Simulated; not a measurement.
Computed results, one entry a study.

```
LiMg (R-3m): the cell at rest
1.0
     1.54849    0.89402    5.01778
    -1.54849    0.89402    5.01778
     0.00000   -1.78804    5.01778
Li Mg
1 1
Direct
  0.00000 0.00000 0.00000
  0.50000 0.50000 0.50000
# method: DFT PBEsol, scalar-relativistic, plane waves, norm-conserving pseudopotentials
# program: unnamed code
# settings of one run: cutoff 1142.88 eV, 15×15×15 k-mesh, Methfessel-Paxton occupations, smearing width 0.15 eV
# cost: 3 runs, 55 s in all on 4 threads of Arm Neoverse V1, shared host (the runs of this entry)
# notes: The runs are without spin polarisation, although the cell has an odd electron count.
# space group after relaxation (within 0.01 Å): R-3m
# lattice constant a: 3.097 Å
# lattice constant b: 3.097 Å
# lattice constant c: 15.053 Å
# volume per atom: 20.8 Å³
```

[Logs are printed without paths, hosts, clocks, repeated set-up lines and the standing remarks that a program may print on its own settings, such as how far it seeks lower states.]

[Hosts, paths, dates, database ids (printed as entryN), source tags and the programs' standing remarks are cut or masked in the printed files.]
